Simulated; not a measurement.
# MgH2O2 (model structure) sheet: optical absorption, part 2 of 2

Wanted: the polarisability per area and the absorbance of a MgH2O2 (model structure) sheet. The structure is a model built here, which may or may not match a known phase.

DFT, PBE, plane-wave PAW, default files, scalar-relativistic, independent-particle optical response without local fields.

So far: The starting structure; Relaxation.

## 3. Ground state and bands

The self-consistent density comes first; it also tells whether there is a gap, which decides the occupations and the need for a Drude term.

This step: DFT, PBE, plane-wave PAW, default files, scalar-relativistic, ground state.

The input, input.yaml:

```yaml
crystal:
  lattice:
    - [3.4313005446, 2.8e-09, 0.0]
    - [1.7156502699, 2.9715934411, 0.0]
    - [0.0, 0.0, 29.0796009597]
  atoms:
    - { symbol: Mg, position: [0.6666666667, 0.6666666667, 0.3506230635] }
    - { symbol: O, position: [0.0, 0.0, 0.3090297373] }
    - { symbol: O, position: [0.3333333333, 0.3333333333, 0.370588944] }
    - { symbol: H, position: [0.0, 0.0, 0.2757680286] }
    - { symbol: H, position: [0.3333333333, 0.3333333333, 0.336556962] }
  periodic: [true, true, false]
kpoints:
  mp_grid: { grid: [9, 9, 1] }
  band_path:
    path:
      - [0.0, 0.0, 0.0]
      - [0.0, -0.5, 0.0]
      - [0.33333333, -0.33333333, 0.0]
      - [0.0, 0.0, 0.0]
    npoints: 20
scf:
  occupations: { method: fermi_dirac, width: 0.05 }
  n_extra_bands: 9
hamiltonian:
  xc: pbe
  pseudopotentials: { kind: paw }
output:
  forces: true
  stress: true
  populations: true
  write_bands: true
  write_density: true
  write_potential: true
  elf: true
  volumetric_format: npy
```

Launch:

```bash
$ dft run input.yaml --threads 4 --pin off --max-ram 8192MiB --backend cpu --events-out ev --progress --plain --runs-dir out
```

Numbers of over 12 decimals in the logs are rounded to 6 here.

The program printed:

```text
[...]
Crystal: 5 atoms, lattice volume = 296.508 Å³
Basis set: ecut = 420 eV, 5773 PW (Γ), exchange–correlation on 48×48×400 points (8 copies of the dense FFT grid, shifted against one another)
Bands: 21, of which v1, the nominal top of the filled ones, is band 12 counted from 1 (11 counted from 0)
Symmetry: 6 space group operations
[...]
k-points: 12 of 81 (time reversal used)
[...]
SCF iter   1: F=—  HF=-3092.830143 eV  |F-HF|=—  |Δ(HF+E_count)|=         —  Δρ=1.28e-3  dr2=8.64e-3  ethr=1.77e-3  ⟨swp⟩=8.1  Hψ=1560  notcnv=0  defer=2
[...]
SCF iter   7: F=-3092.829804 eV  HF=-3092.829804 eV  |F-HF|=4.33e-8  |Δ(HF+E_count)|=   1.94e-7  Δρ=4.37e-6  dr2=3.40e-8  ethr=4.17e-10  ⟨swp⟩=20.3  Hψ=2505  notcnv=0
SCF 1 converged in 7 iterations: F = -3092.829804 eV  dr2 = 3.40e-8
[...]
NSCF: frozen V_eff on 61 k-points
WARN: The output density's exchange-correlation potential varies sharply where the density is thin. Do not read a vacuum level from v_tot or v_xc, or from such a field of the output density. On a cell that repeats whose density bears no net charge and no dipole along the vacuum's axis use v_es (v_loc + v_h of the components); under efield.dipole_correction with no amplitude use v_es + v_field, which holds any externa [...]
SCF converged after 7 iterations
Free energy (F): -3092.829804 eV
[...]
Internal energy: -3092.829804 eV  (E = F + TS)
E sigma→0 (E₀):  -3092.829804 eV
Fermi energy:    -4.103175 eV
[...]
--- Forces (eV/Å), atoms counted from 1 ---
  atom   1  Mg    -0.00000000    -0.00000000     0.00095249
  atom   2  O     -0.00000000     0.00000000     0.00155514
  atom   3  O      0.00000000     0.00000000    -0.00229477
  atom   4  H      0.00000000     0.00000000    -0.00217333
  atom   5  H     -0.00000000    -0.00000000     0.00182896
  max |Σ_I F_I| component: 1.32e-4 eV/Å
--- 2D stress c σ (N/m, compression-positive) ---
       -0.026699       0.000000       0.000000
        0.000000      -0.026699       0.000000
        0.000000       0.000000       0.000000
  P = ½ c Tr σ = -0.0267 N/m
--- Band table (eV; the first three rows and the last of 12) ---
  k-point 0: bands = [... 8 lower, -7.2439, -7.2439, -6.0725, -6.0725, -2.2859 (-2.2859°), -0.8451, -0.3709, 0.3645, ... 5 higher]
  k-point 1: bands = [... 8 lower, -7.3128, -7.3071, -6.3082, -6.0738, -1.9905 (-1.9905°), -0.5968, -0.1279, 0.5606, ... 5 higher]
  k-point 2: bands = [... 8 lower, -7.5683, -7.4551, -6.6963, -6.0864, -1.2795 (-1.2795°), 0.0887, 0.5721, 1.1510, ... 5 higher]
  k-point 11: bands = [... 8 lower, -8.8411, -7.4550, -6.7855, -6.6757, 2.3581, 3.2348 (3.2348°), 3.3301 (3.3301°), 4.1058 (4.1058°), ... 5 higher]
  ° read free of the cell's end (the report's vacuum.weakly_bound_levels)
--- Löwdin populations: 5 sites ---
  site symbol       q [e]
     0     Mg      8.3879
     1      O      7.0144
     2      O      7.0473
     3      H      0.6195
     4      H      0.7075
  spilling = 0.009309 (of n_electrons = 24.000000)
```

It took 4.6 s on 4 threads of AMD EPYC 7R43, shared host; peak memory 0.69 GiB.

Numbers from this step:

```
free energy                  : -3092.8298 eV
Fermi energy                 : -4.103 eV
gap by band count            : 3.787 eV
electrons                    : 24
symmetry operations          : 6
gap on the k-mesh            : 3.787 eV
gap on the path              : 3.787 eV
least direct gap on the path : 3.787 eV
```

There is a gap, 3.79 eV on the path, so no carriers' term is needed.

Electronic bands along the path, in eV, zero at the Fermi level; v1 is the highest filled band, c1 the lowest empty one:

```csv
point,v4,v3,v2,v1,c1,c2,c3,c4
Γ,-3.14,-3.14,-1.97,-1.97,1.82,3.26,3.73,4.47
halfway,-3.56,-3.39,-2.67,-1.99,3.05,4.42,4.91,5.46
M,-4.06,-3.61,-3.00,-2.03,5.42,6.38,7.23,7.44
halfway,-4.46,-3.43,-2.87,-2.27,5.79,6.67,7.55,7.77
K,-4.74,-3.35,-2.68,-2.57,6.46,7.34,7.43,8.21
halfway,-3.88,-3.31,-2.64,-2.12,3.40,4.79,5.28,5.80
Γ,-3.14,-3.14,-1.97,-1.97,1.82,3.26,3.73,4.47
```

Electrostatic potential energy in the ca plane at fractional y = 0.333, with atoms of O and H within 0.2 Å of it. With pseudopotentials it is smooth inside the atoms' cores, unlike the true potential.

Ten even steps from '0' (-25 eV) to '9' (1 eV), each cell a mean:
```
99999999999999999999876678999999999999999999
99999999999999999999876678999999999999999999
99999999999999999999887778999999999999999999
99999999999999999999887778999999999999999999
99999999999999999999854301799999999999999999
99999999999999999998600000399999999999999999
99999999999999999999721000499999999999999999
99999999999999999999877635999999999999999999
99999999999999999999987789999999999999999999
```
Atoms in or near the plane, at fractional coordinates: O at (0.37, 0.33), H at (0.34, 0.33).

ELF in the ca plane at fractional y = 0.333, with atoms of O and H within 0.2 Å of it. It is the smooth field of the valence electrons, not physical close to the nuclei.

Ten even steps from '0' (0.00) to '9' (0.93), each cell a mean:
```
00000000000000011246630001100000000000000000
00000000000000012357730000000000000000000000
00000000000000001235520124310000000000000000
00000000000000000012112588741000000000000000
00000000000000000000157789852000000000000000
00000000000000000000499736862000000000000000
00000000000000000000389768852000000000000000
00000000000000000001124789851000000000000000
00000000000000000124311367531000000000000000
```
Atoms in or near the plane, at fractional coordinates: O at (0.37, 0.33), H at (0.34, 0.33).

## 4. Spectrum

With the density converged, the vertical transitions are summed over the zone.

This step: DFT, PBE, plane-wave PAW, default files, scalar-relativistic, independent-particle optical response without local fields.

input.yaml, the sections that differ from step 3:

```yaml
kpoints:
  mp_grid: { grid: [9, 9, 1] }
scf:
  occupations: { method: fixed }
output:
  optics:
    e_range: [0, 12]
    de: 0.05
    sigma: 0.05
    nscf_kmesh: { grid: [12, 12, 1] }
    bands: { spectra_wanted_up_to: 12 }
# crystal, hamiltonian: as in step 3
```

The program printed:

```text
[...]
Crystal: 5 atoms, lattice volume = 296.508 Å³
Basis set: ecut = 420 eV, 5773 PW (Γ)
Bands: 17, of which v1, the nominal top of the filled ones, is band 12 counted from 1 (11 counted from 0)
Symmetry: 6 space group operations
[...]
k-points: 12 of 81 (time reversal used)
[...]
SCF iter   1: F=—  HF=-3092.830008 eV  |F-HF|=—  |Δ(HF+E_count)|=         —  Δρ=1.30e-3  dr2=8.56e-3  ethr=1.77e-3  ⟨swp⟩=5.4  Hψ=1004  notcnv=0  defer=33
[...]
SCF iter  10: F=-3092.829887 eV  HF=-3092.829887 eV  |F-HF|=4.55e-12  |Δ(HF+E_count)|=  4.96e-10  Δρ=4.05e-8  dr2=4.06e-12  ethr=1.00e-12  ⟨swp⟩=17.8  Hψ=1282  notcnv=0
SCF 1 converged in 10 iterations: F = -3092.829887 eV  dr2 = 4.06e-12
[...]
output.optics: what the bands over the 41 summed would add to eps1, eps2 and the energy-loss function is held between a lower and an upper bound (10 Lanczos steps). eps1, eps2 and their loss function (loss_summed_bands) are given on every row as the summed bands alone make them. Along an axis, on a row where the two bounds hold the loss function to about 1 % of the greater of itself and 0.5 % of |1/eps|, its cell (loss_completed) is given, with the completed eps1 and eps2 that it is formed of (a cell that is left empty reads nan in the table and null in the record). The two bounds hold it so along every axis on all 241 rows up to 12.000 eV. [rest of the remark cut]
SCF converged after 10 iterations
Free energy (F): -3092.829887 eV
[...]
Internal energy: -3092.829887 eV  (E = F + TS)
E sigma→0 (E₀):  -3092.829887 eV
Fermi energy:    -6.072357 eV
[...]
--- Band table (eV; the first three rows and the last of 12) ---
  k-point 0: bands = [... 8 lower, -7.2439, -7.2439, -6.0724, -6.0724, -2.2848 (-2.2848°), -0.8568, -0.3792, 0.3569, ... 1 higher]
  k-point 1: bands = [... 8 lower, -7.3128, -7.3071, -6.3081, -6.0737, -1.9893 (-1.9893°), -0.6102, -0.1343, 0.5528, ... 1 higher]
  k-point 2: bands = [... 8 lower, -7.5683, -7.4551, -6.6962, -6.0863, -1.2782 (-1.2782°), 0.0723, 0.5692, 1.1424, ... 1 higher]
  k-point 11: bands = [... 8 lower, -8.8411, -7.4550, -6.7854, -6.6756, 2.3591, 3.2350 (3.2350°), 3.3317 (3.3317°), 4.1066, ... 1 higher]
  ° read free of the cell's end (the report's vacuum.weakly_bound_levels)
```

The job ended after 15 s (4 threads; peak memory 1.1 GiB; 57 s of CPU time).

Numbers from this step:

* static polarisability along x: 0.6230 Å
* onset (0.5 % absorbance, or the direct gap if higher): 3.788 eV
* strongest absorbance peak: 11.04 eV
* peak absorbance: 10.06 %
* least direct gap on the mesh: 3.788 eV
* bands summed: 41
* spectra valid up to: 16.01 eV
* program's estimate of the k-sum error in Im epsilon: 0.08 %
* electrons in the f-sum: 6.512

The absorbance of the free sheet, E ∥ x or y has structure finer than the step of the table below, so its rows give means over 0.5 eV, whole bins alone (the curve runs from 0 to 12 eV). Peaks (eV: height): 10.65: 6.91, 11.05: 10.0, 11.25: 9.85, 11.85: 9.98.

Table of absorbance of the free sheet, E ∥ x or y by photon energy; means over each step:

```
photon energy (eV)  absorbance of the free sheet, E ∥ x or y (%)
               3.0                                             0
               3.5                                        0.0122
               4.0                                          1.20
               4.5                                         0.887
               5.0                                         0.686
               5.5                                          1.12
               6.0                                          1.52
               6.5                                          1.42
               7.0                                          1.68
               7.5                                          2.43
               8.0                                          2.32
               8.5                                          2.74
               9.0                                          3.00
               9.5                                          3.86
              10.0                                          3.93
              10.5                                          5.35
              11.0                                          7.86
              11.5                                          6.62
```

The Im polarisability per area, E ∥ x or y has structure finer than the step of the table below, so its rows give means over 0.25 eV, whole bins alone (the curve runs from 0 to 12 eV). Peaks (eV: height): 3.850: 0.592, 10.650: 1.10, 11.050: 1.59, 11.250: 1.53, 11.850: 1.47.

Table of Im polarisability per area, E ∥ x or y by photon energy; means over each step:

photon energy (eV), Im polarisability per area, E ∥ x or y (Å) and a bar:
```
     3.50       0.00 
     3.75       0.22 #####
     4.00       0.53 ############
     4.25       0.40 #########
     4.50       0.31 #######
     4.75       0.24 ######
     5.00       0.20 #####
     5.25       0.29 #######
     5.50       0.30 #######
     5.75       0.39 #########
     6.00       0.40 #########
     6.25       0.36 ########
     6.50       0.35 ########
     6.75       0.34 ########
     7.00       0.37 ########
     7.25       0.48 ###########
     7.50       0.54 ############
     7.75       0.50 ############
     8.00       0.46 ###########
     8.25       0.45 ##########
     8.50       0.52 ############
     8.75       0.57 #############
     9.00       0.52 ############
     9.25       0.62 ##############
     9.50       0.67 ###############
     9.75       0.64 ###############
    10.00       0.62 ##############
    10.25       0.72 ################
    10.50       0.82 ###################
    10.75       0.92 #####################
    11.00       1.31 ##############################
    11.25       1.30 ##############################
    11.50       0.84 ###################
    11.75       1.22 ############################
```

The Re polarisability per area, E ∥ x or y by photon energy:

photon energy (eV), Re polarisability per area, E ∥ x or y (Å) and a bar from the least value:
```
     0.00       0.62 ###################
     0.25       0.62 ###################
     0.50       0.63 ###################
     0.75       0.63 ###################
     1.00       0.63 ###################
     1.25       0.64 ###################
     1.50       0.65 ###################
     1.75       0.66 ###################
     2.00       0.67 ###################
     2.25       0.68 ####################
     2.50       0.70 ####################
     2.75       0.72 ####################
     3.00       0.76 #####################
     3.25       0.81 ######################
     3.50       0.89 #######################
     3.75       1.28 ##############################
     4.00       0.79 #####################
     4.25       0.64 ###################
     4.50       0.61 ##################
     4.75       0.62 ###################
     5.00       0.68 ####################
     5.25       0.81 ######################
     5.50       0.70 ####################
     5.75       0.77 #####################
     6.00       0.65 ###################
     6.25       0.63 ###################
     6.50       0.64 ###################
     6.75       0.67 ###################
     7.00       0.72 ####################
     7.25       0.73 ####################
     7.50       0.63 ###################
     7.75       0.59 ##################
     8.00       0.59 ##################
     8.25       0.63 ###################
     8.50       0.72 ####################
     8.75       0.59 ##################
     9.00       0.63 ###################
     9.25       0.71 ####################
     9.50       0.55 #################
     9.75       0.56 #################
    10.00       0.62 ##################
    10.25       0.67 ###################
    10.50       0.66 ###################
    10.75       0.49 ################
    11.00       0.79 ######################
    11.25      -0.06 #######
    11.50       0.11 ##########
    11.75       0.24 ############
    12.00      -0.44
```

## 5. Static response with local fields

A static field by perturbation theory: the induced potential is included, and the Born charges come with it.

This step: DFT, PBE, plane-wave PAW, default files, scalar-relativistic, static field response by perturbation theory with local fields.

Edit input.yaml of step 4 so:

```diff
@@ -19,8 +19,2 @@
   pseudopotentials: { kind: paw }
-output:
-  optics:
-    e_range: [0, 12]
-    de: 0.05
-    sigma: 0.05
-    nscf_kmesh: { grid: [12, 12, 1] }
-    bands: { spectra_wanted_up_to: 12 }
+dielectric: {}
```

The program printed:

```text
[...]
Crystal: 5 atoms, lattice volume = 296.508 Å³
Basis set: ecut = 420 eV, 5773 PW (Γ), exchange–correlation on 48×48×400 points (8 copies of the dense FFT grid, shifted against one another)
Bands: 17, of which v1, the nominal top of the filled ones, is band 12 counted from 1 (11 counted from 0)
Symmetry: 6 space group operations
k-points: 25 of 81 (irreducible under 2 space group operations, time reversal used)
[...]
SCF iter   1: F=—  HF=-3092.830048 eV  |F-HF|=—  |Δ(HF+E_count)|=         —  Δρ=1.30e-3  dr2=8.55e-3  ethr=1.77e-3  ⟨swp⟩=5.5  Hψ=2101  notcnv=0  defer=68
[...]
SCF iter  10: F=-3092.829804 eV  HF=-3092.829804 eV  |F-HF|=6.82e-11  |Δ(HF+E_count)|=  8.26e-10  Δρ=3.36e-8  dr2=1.93e-12  ethr=1.00e-12  ⟨swp⟩=2.4  Hψ=1635  notcnv=0
SCF 1 converged in 10 iterations: F = -3092.829804 eV  dr2 = 1.93e-12
[...]
DFPT response loops at Γ: preconditioner auto → none (the input reference at scf.mixing.eps_inf says where Resta's filter doesn't serve); β = 0.50; Broyden in place of MSR1
SCF converged after 10 iterations
an eigenvalue changed by more than its tolerance at an iteration that met the thresholds in force, so the SCF went on 1 time: the last check found none over its tolerance
Free energy (F): -3092.829804 eV
[...]
Internal energy: -3092.829804 eV  (E = F + TS)
E sigma→0 (E₀):  -3092.829804 eV
Fermi energy:    -6.072401 eV
[...]
--- Band table (eV; the first three rows and the last of 25) ---
  k-point 0: bands = [... 8 lower, -7.2439, -7.2439, -6.0724, -6.0724, -2.2858 (-2.2858°), -0.8437, -0.3700, 0.3645, ... 1 higher]
  k-point 1: bands = [... 8 lower, -7.3128, -7.3071, -6.3081, -6.0738, -1.9904 (-1.9904°), -0.5952, -0.1271, 0.5605, ... 1 higher]
  k-point 2: bands = [... 8 lower, -7.5683, -7.4551, -6.6963, -6.0864, -1.2795 (-1.2795°), 0.0906, 0.5728, 1.1505, ... 1 higher]
  k-point 24: bands = [... 8 lower, -8.6774, -7.4833, -6.8810, -6.4916, 1.5140 (1.5141°), 3.0956, 3.2622, 3.4157, ... 1 higher]
  ° read free of the cell's end (the report's vacuum.weakly_bound_levels)
--- Dielectric response (ions clamped): 2 representative field directions + reference, on 25 of 81 k-points (Σ response iterations 15) ---
  k mesh reduced under 2 symmetry operations, with k and −k counted as one. Each operation leaves every solved perturbation unchanged. A smaller set is not considered because the run solves the response to a homogeneous field
  ε∞ (high-frequency dielectric tensor):
        1.261020     0.000000    -0.000000
        0.000000     1.261020    -0.000000
       -0.000000    -0.000000     1.095330
  α∞ (the layer's polarisability for a field applied outside it; Å, Gaussian; ε∞ is over the cell's 29.080 Å):
        0.604022     0.000000    -0.000000
        0.000000     0.604022    -0.000000
       -0.000000    -0.000000     0.220602
  Born effective charges Z* (e; rows j = field, columns β = displacement):
    site 0:
         2.14943    0.00000   -0.00000
         0.00000    2.14943   -0.00000
        -0.00000   -0.00000    0.68089
    site 1:
        -1.53093   -0.00000    0.00000
        -0.00000   -1.53093    0.00000
         0.00000    0.00000   -0.35271
    site 2:
        -1.42757   -0.00000    0.00000
        -0.00000   -1.42757    0.00000
         0.00000    0.00000   -0.47288
    site 3:
         0.30603    0.00000   -0.00000
         0.00000    0.30603   -0.00000
        -0.00000    0.00000    0.02861
    site 4:
         0.50304    0.00000   -0.00000
         0.00000    0.50304   -0.00000
         0.00000    0.00000    0.11609
  Z* charge neutrality: 7.756e-5 e pre-enforcement
  k-mesh period / interband length: 30.9 Å / 1.21 Å = 25.58 at k = (0.0000, 0.0000, 0.0000), direct gap 3.787 eV — 14 or more, which is no proof of convergence; an axis of the mesh has one division: compare the results on two meshes, or along an axis of vacuum in a longer cell
```

Wall time 11 s (4 threads); peak memory 0.93 GiB.

Read-outs, printed or worked out from the files:

| Property | Result |
| --- | --- |
| static polarisability along x | 0.604 Å |

Polarisability per area with local fields (Å):

```
0.6040 0.0000 0.0000
0.0000 0.6040 0.0000
0.0000 0.0000 0.2206
```

Diagonal elements. Born, by row:

```csv
atom,Z*xx (e),Z*yy (e),Z*zz (e)
Mg1,2.149,2.149,0.681
O2,-1.531,-1.531,-0.353
O3,-1.428,-1.428,-0.473
H4,0.306,0.306,0.029
H5,0.503,0.503,0.116
```

The principal values of the polarisability per area with local fields are 0.2206, 0.6040 and 0.6040 Å.

## 6. Results

| Item | Value |
| --- | --- |
| gap on the path | 3.79 eV |
| least direct gap on the path | 3.79 eV |
| static polarisability along x | 0.623 Å |
| onset (0.5 % absorbance, or the direct gap if higher) | 3.79 eV |
| strongest absorbance peak | 11.0 eV |
| peak absorbance | 10.1 % |
| static polarisability along x (static response with local fields) | 0.604 Å |

At this level (PBE, independent particles) the MgH2O2 sheet has a static in-plane polarisability of 0.62 Å (0.60 Å with local fields) and absorbs 0.0 % of green light at normal incidence. The gap on the path is direct, 3.79 eV. In the base run the highest peak of the absorbance is 10.1 % of normally incident light, at 11.04 eV (E ∥ x, up to 12 eV). With local fields and the functional's kernel the static response is 0.604 against 0.623 for independent particles (-3 %). In the base spectrum excitons and phonon-assisted transitions are missing, and so are local fields; PBE gaps are as a rule too small, which pulls the onset down and the polarisability up. In the base run ε includes the program's bounded estimate of what the bands above those summed add. In the base run the cell is 29.1 Å high, and the in-plane polarisability is (ε − 1) times that height over 4π; a run in another cell uses its own height.

[Logs are printed without paths, hosts, clocks, repeated set-up lines and the standing remarks that a program may print on its own settings, such as how far it seeks lower states.]

[Hosts, paths, dates, database ids (printed as entryN), source tags and the programs' standing remarks are cut or masked in the printed files.]
